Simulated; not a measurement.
## Lattice dynamics of YTl (Pm-3m)

It takes space group Pm-3m (No. 221, cubic). The conventional cell has a = 3.735 Å, b = 3.735 Å, c = 3.735 Å, α = 90.00°, β = 90.00°, γ = 90.00°. Nearest to Y lie 8 Tl at 3.24 Å. Nearest to Tl lie 8 Y at 3.24 Å. Farther neighbours are not listed.

```
Y Tl
1.0
     3.73546    0.00000    0.00000
     0.00000    3.73546    0.00000
     0.00000    0.00000    3.73546
Y Tl
1 1
Cartesian
  1.8677 1.8677 1.8677
  0.0000 0.0000 0.0000
```

```yaml
method: DFT PBEsol, scalar-relativistic, plane waves, PAW; PAW set soft_1
program: unnamed code
settings_of_one_run: cutoff 420 eV, 12×12×12 k-mesh, 4×4×4 q-mesh, Methfessel-Paxton occupations, smearing width 0.2 eV, PAW set soft 1
cost: 4 runs, 5.4 min in all on 4 threads of Arm Neoverse V2, shared host (the runs of this entry)
notes: With no gap, or one that is small against the smearing, the frequencies hang on the k mesh and the smearing, most of all near Kohn anomalies. Spin-orbit coupling is left out, which can matter for the heavy elements here. The PAW files were made for PBE and serve the other functionals too. These are harmonic frequencies at zero temperature: anharmonic shifts, linewidths and thermal expansion are left out.
space_group_after_relaxation_within_0p01_a: Pm-3m
volume_per_atom: 26.1 Å³
electronic_character: no gap on this mesh
highest_optical_mode_at_the_zone_centre_no_lo_to_term: 102 cm⁻¹
lowest_optical_zone_centre_mode: 102 cm⁻¹
lowest_mode_on_the_q_mesh_acoustic_modes_at_gamma_apart: 23.3 cm⁻¹
highest_frequency_on_the_path_or_at_a_solved_wavevector: 167 cm⁻¹
zero_point_energy_per_atom: 16.8 meV
heat_capacity_at_300_k: 24.5 J/(mol atoms K)
vibrational_entropy_at_300_k: 49.1 J/(mol atoms K)
debye_temperature_second_moment: 185 K
imaginary_modes_on_the_4x4x4_q_mesh: none
```

The structure is a minimum as far as tested: no mode is imaginary at the 10 irreducible wavevectors of the 4×4×4 mesh, and the softest away from the acoustic zeros lies at 23 cm⁻¹. The optical modes at Γ form one degenerate level at 102 cm⁻¹.

[Logs are printed without paths, hosts, clocks, repeated set-up lines and the standing remarks that a program may print on its own settings, such as how far it seeks lower states.]

[Hosts, paths, dates, database ids (printed as entryN), source tags and the programs' standing remarks are cut or masked in the printed files.]
